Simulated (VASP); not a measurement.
# Γ–L conduction-band separation in germanium under biaxial (001) strain

Germanium absorbs and emits light poorly at its band edge because its lowest conduction-band minimum lies at L, while the valence top lies at Γ. The minimum at Γ is only slightly higher, and stretching a film in its plane brings it down faster than L. Anyone designing a germanium light emitter needs to know how fast the separation closes, and at what strain the gap becomes direct.

## Why the separation is linear in strain

To first order in the strain tensor $\varepsilon$, the non-degenerate minimum at Γ responds only to the change of volume, while a valley on an axis $\hat a$ also responds to the stretch along that axis:

$$\Delta E_\Gamma = a_\Gamma\,\mathrm{Tr}\,\varepsilon,\qquad \Delta E_{\hat a} = \Xi_d\,\mathrm{Tr}\,\varepsilon + \Xi_u\,\hat a\cdot\varepsilon\cdot\hat a .$$

For biaxial strain in the (001) plane, $\varepsilon$ is diagonal with components $(X, X, \varepsilon_{zz})$. The L valleys lie on the $\langle111\rangle$ axes, for which $\hat a\cdot\varepsilon\cdot\hat a = \tfrac13\mathrm{Tr}\,\varepsilon$. All four therefore stay degenerate, and the separation $Y = E(\Gamma)-E(L)$ depends on the trace alone:

$$Y = a + \left(a_\Gamma-\Xi_d-\tfrac13\Xi_u\right)\mathrm{Tr}\,\varepsilon .$$

A film free to relax along its normal has $\sigma_{zz}=0$. Linear elasticity then gives $\varepsilon_{zz}=-2(C_{12}/C_{11})X$, so that

$$\mathrm{Tr}\,\varepsilon = 2\left(1-\frac{C_{12}}{C_{11}}\right)X .$$

The strain components keep a fixed ratio, and the law becomes $Y=a+bX$.

Both minima are measured from the valence top, which has a kink at zero strain: strain splits the top, and a different branch is uppermost in compression and in tension. The kink cancels in $Y$, so one line can serve both signs of strain. Least squares gives its constants,

$$b=\frac{S_{xy}}{S_{xx}},\qquad a=\bar Y-b\bar X,$$

and the minima cross where $Y=0$, at $X_c=-a/b$.

## Data and fit

| quantity | symbol | value | unit | origin |
| --- | --- | --- | --- | --- |
| withheld row, in-plane strain | $X^*$ | 2 | % | imposed in the run |
| biaxial modulus, from the rows next to rest | $M$ | 121 | GPa | computed [1] |
| direct gap at Γ | $E_\Gamma^{\rm exp}$ | 0.807 | eV | measured [2] |
| indirect gap | $E_{\rm ind}^{\rm exp}$ | 0.66 | eV | measured [3] |
| cubic lattice constant of the unstrained cell, relaxed with PBEsol | $a_0$ | 5.6674 | Å | computed [4] |

[1] Computed: VASP 6.6.1, plane waves and PAW, PBEsol, atoms relaxed at each strain.

[2] Measured: "Electronic and optical properties of Si$_{x}$Ge$_{1-x-y}$Sn$_{y}$ alloys lattice-matched to Ge" (2021, arXiv:2109.02782); 300 K; photoreflectance; Ge reference; room temperature; average of 10 fitting runs of the PR spectrum.

[3] Measured: "Temperature-dependent photoluminescence in Ge: experiment and theory" (2020, arXiv:2003.00143); 295 K; photoluminescence lineshape fit; high-purity double-side polished wafer, mounted strain-free; Evaluated from Varshni curve hand-adjusted to match PL lineshapes; room-temperature value, model dependent.

[4] Computed: VASP 6.6.1, plane waves and PAW, PBEsol.

The band energies below were computed with the TB-mBJ potential and spin-orbit coupling. This potential has no energy functional from which to relax a structure, so the cells and atoms were relaxed with PBEsol.

Minima above the valence top at Γ; X = in-plane strain, Y = E(Γ) − E(L); u = X less its mean, w = Y less its mean; the sums of the last two columns are S_xx and S_xy (computed: VASP 6.6.1, plane waves and PAW, TB-mBJ potential with spin-orbit coupling, on cells and atoms relaxed with PBEsol):

| E(Γ) (eV) | E(L) (eV) | X (%) | Y (eV) | u | w | u² | u·w |
| --- | --- | --- | --- | --- | --- | --- | --- |
| 0.7013 | 0.5987 | −1.0 | 0.1026 | −1.00 | 0.08306 | 1.0000 | −0.08306 |
| 0.6625 | 0.6065 | −0.5 | 0.0560 | −0.50 | 0.03646 | 0.2500 | −0.01823 |
| 0.6317 | 0.6151 | 0.0 | 0.0166 | 0.00 | −0.00294 | 0.0000 | 0.00000 |
| 0.5484 | 0.5689 | 0.5 | −0.0205 | 0.50 | −0.04004 | 0.2500 | −0.02002 |
| 0.4560 | 0.5130 | 1.0 | −0.0570 | 1.00 | −0.07654 | 1.0000 | −0.07654 |
| sum |  | 0.0 | 0.0977 |  |  | 2.5000 | −0.19785 |
| mean |  | 0.00 | 0.01954 |  |  |  |  |

The kink is plain in the column $E(L)$, which rises up to zero strain and then falls. The column $Y$ falls smoothly throughout. Its slope is

$$b=\frac{-0.19785}{2.5000}=-0.07914\ \text{eV per \%},$$

and, since $\bar X=0$, the separation at zero strain is

$$a=0.01954-(-0.07914)\times 0=0.01954\ \text{eV}.$$

The row at 2 % was kept out of the fit. For it the line predicts

$$Y^*=a+bX^*=0.01954+(-0.07914)\times2.000=-0.139\ \text{eV}.$$

The crossing at this level of theory is

$$X_c=-\frac{a}{b}=\frac{0.01954}{0.07914}=0.247\ \%.$$

The intercept is a small difference of two gaps, and it is more sensitive than the slope to the lattice constant and the level of theory. The crossing is better placed by keeping the computed slope and taking the intercept from the two measured gaps:

$$a^{\rm exp}=E_\Gamma^{\rm exp}-E_{\rm ind}^{\rm exp}=0.807-0.660=0.147\ \text{eV},$$

$$X_c^{\rm exp}=-\frac{a^{\rm exp}}{b}=\frac{0.147}{0.07914}=1.86\ \%.$$

With $X$ in per cent, the in-plane tensile stress there is

$$\sigma_c=\frac{M X_c^{\rm exp}}{100}=\frac{121\times1.86}{100}=2.3\ \text{GPa}.$$

| quantity | by hand | reference | unit | hand value less reference |
| --- | --- | --- | --- | --- |
| E(Γ) − E(L) at the withheld row | −0.139 | −0.123 (a) | eV | −0.0160 |
| crossing, against linear interpolation between the two computed rows that bracket it (both are among the fitted rows, so this checks the line only) | 0.247 | 0.224 (b) | % | +0.0230 |
| separation at zero strain, computed against measured | 0.01954 | 0.147 (c) | eV | −0.127 |
| lattice constant of the unstrained cell, against measurement (context: the zero of strain) | 5.6674 | 5.6578 (d) | Å | +0.0096 (+0.2 %) |

(a) Full calculation: VASP 6.6.1, plane waves and PAW, TB-mBJ potential with spin-orbit coupling, on cells and atoms relaxed with PBEsol.

(b) Full calculation: VASP 6.6.1, plane waves and PAW, TB-mBJ potential with spin-orbit coupling, on cells and atoms relaxed with PBEsol; rows at 0.00 and 0.50 % with separations 0.0166 and −0.0205 eV.

(c) Difference of the two measured gaps in the data table.

(d) Measured: "Tuning superconductivity in nanosecond laser annealed boron doped $Si_{1-x}Ge_{x}$ epilayers" (2024, arXiv:2404.02748); pure germanium; literature experimental value used as input to Vegard's law.

## What the comparison shows

**The withheld row.** The full calculation gives −0.123 eV at 2 %, and the line lies 0.016 eV too low. Both come from the same method, so the miss measures the curvature that the linear law omits. The table shows this curvature directly: from one row to the next, $Y$ falls by about 0.047 eV in the first step, 0.039 eV in the second and 0.037 eV in each of the last two. Between 1 % and 2 % it falls by only 0.066 eV, less than the fitted slope would give. The steps do not shrink quite evenly, partly because the strain along the normal in the relaxed cells does not keep an exactly fixed ratio to $X$. The same curvature puts the line slightly above the computed points near zero strain, which is why its crossing comes a little later than the interpolated one.

**The zero-strain separation.** Here the computed value is too small by 0.127 eV, several times its own size. At zero strain the computed Γ minimum is about 0.18 eV below the measured direct gap, while the L minimum is only about 0.04 eV below the measured indirect gap, so the fault lies mostly at Γ.

Part of it comes from the lattice constant, which is 0.2 % too large. That expansion, the same along all three axes, has a trace of about 0.5 %. In the computed cells the strain along the normal is about three quarters of the in-plane strain, with opposite sign, so 1 % of in-plane strain has a trace of about 1.3 %. The oversized cell thus acts like about 0.4 % of in-plane tension and removes about 0.03 eV from the separation. Temperature does not explain the remainder: warming lowers the direct gap slightly more than the indirect one, so a low-temperature reference would widen the miss. By elimination, most of the error is argued to belong to the TB-mBJ potential.

**The strain for a direct gap.** The computed crossing near 0.2 % should therefore not be used for real germanium. The value of 1.86 % is more realistic, but it neglects the curvature. Along the computed rows, $Y$ falls by about 0.14 eV between zero and 2 %, just short of the 0.147 eV required. If the computed curve may be shifted rigidly to the measured intercept, the gap turns direct at about 2 % tension.

This placement is not tested by a measurement of the crossing itself. The measured indirect gap also depends on the model used to fit the luminescence, and each 0.01 eV of doubt in the separation moves the crossing by somewhat more than 0.1 %. The stress carries the further error of the computed modulus.

Crossing is also not enough for an efficient emitter. The L valleys are four in number and heavy, so at room temperature they still hold most of the electrons when the minima are level. With the computed masses, Γ must lie about four thermal energies, roughly 0.1 eV, below L before it holds even half of them. That takes well over 1 % of further strain.

## A neighbouring quantity

The same law gives the change of the Γ–L separation under hydrostatic pressure. All four L valleys again move together, and the same combination of deformation potentials multiplies the trace. The slope per unit trace should therefore equal the biaxial one near zero strain. Comparing the two would test whether the shear part of the biaxial strain really drops out of the separation at first order.

Wall times in the study that this comes from, which may hold more runs than are used here (VASP, Ge, 2 atoms, cutoff 470 eV), on shared hosts:

| run | level | k-mesh | hardware | runs | wall time |
| --- | --- | --- | --- | --- | --- |
| cell relaxation | PBEsol | 9×9×9 | 8 MPI ranks of Intel Xeon 6975P-C (Granite Rapids) | 1 | 5 s |
| relaxation of atoms | PBEsol | 9×9×9 | 2 MPI ranks of Intel Xeon 6975P-C (Granite Rapids) | 15 | 5.6 to 13 s each |
| SCF and bands | TB-mBJ, spin-orbit | 7×7×7 | 2 MPI ranks of Intel Xeon 6975P-C (Granite Rapids) | 9 | 1.8 to 2.7 min each |
| SCF and bands | r2SCAN, spin-orbit | 7×7×7 | 2 MPI ranks of Intel Xeon 6975P-C (Granite Rapids) | 9 | 4.5 to 4.9 min each |
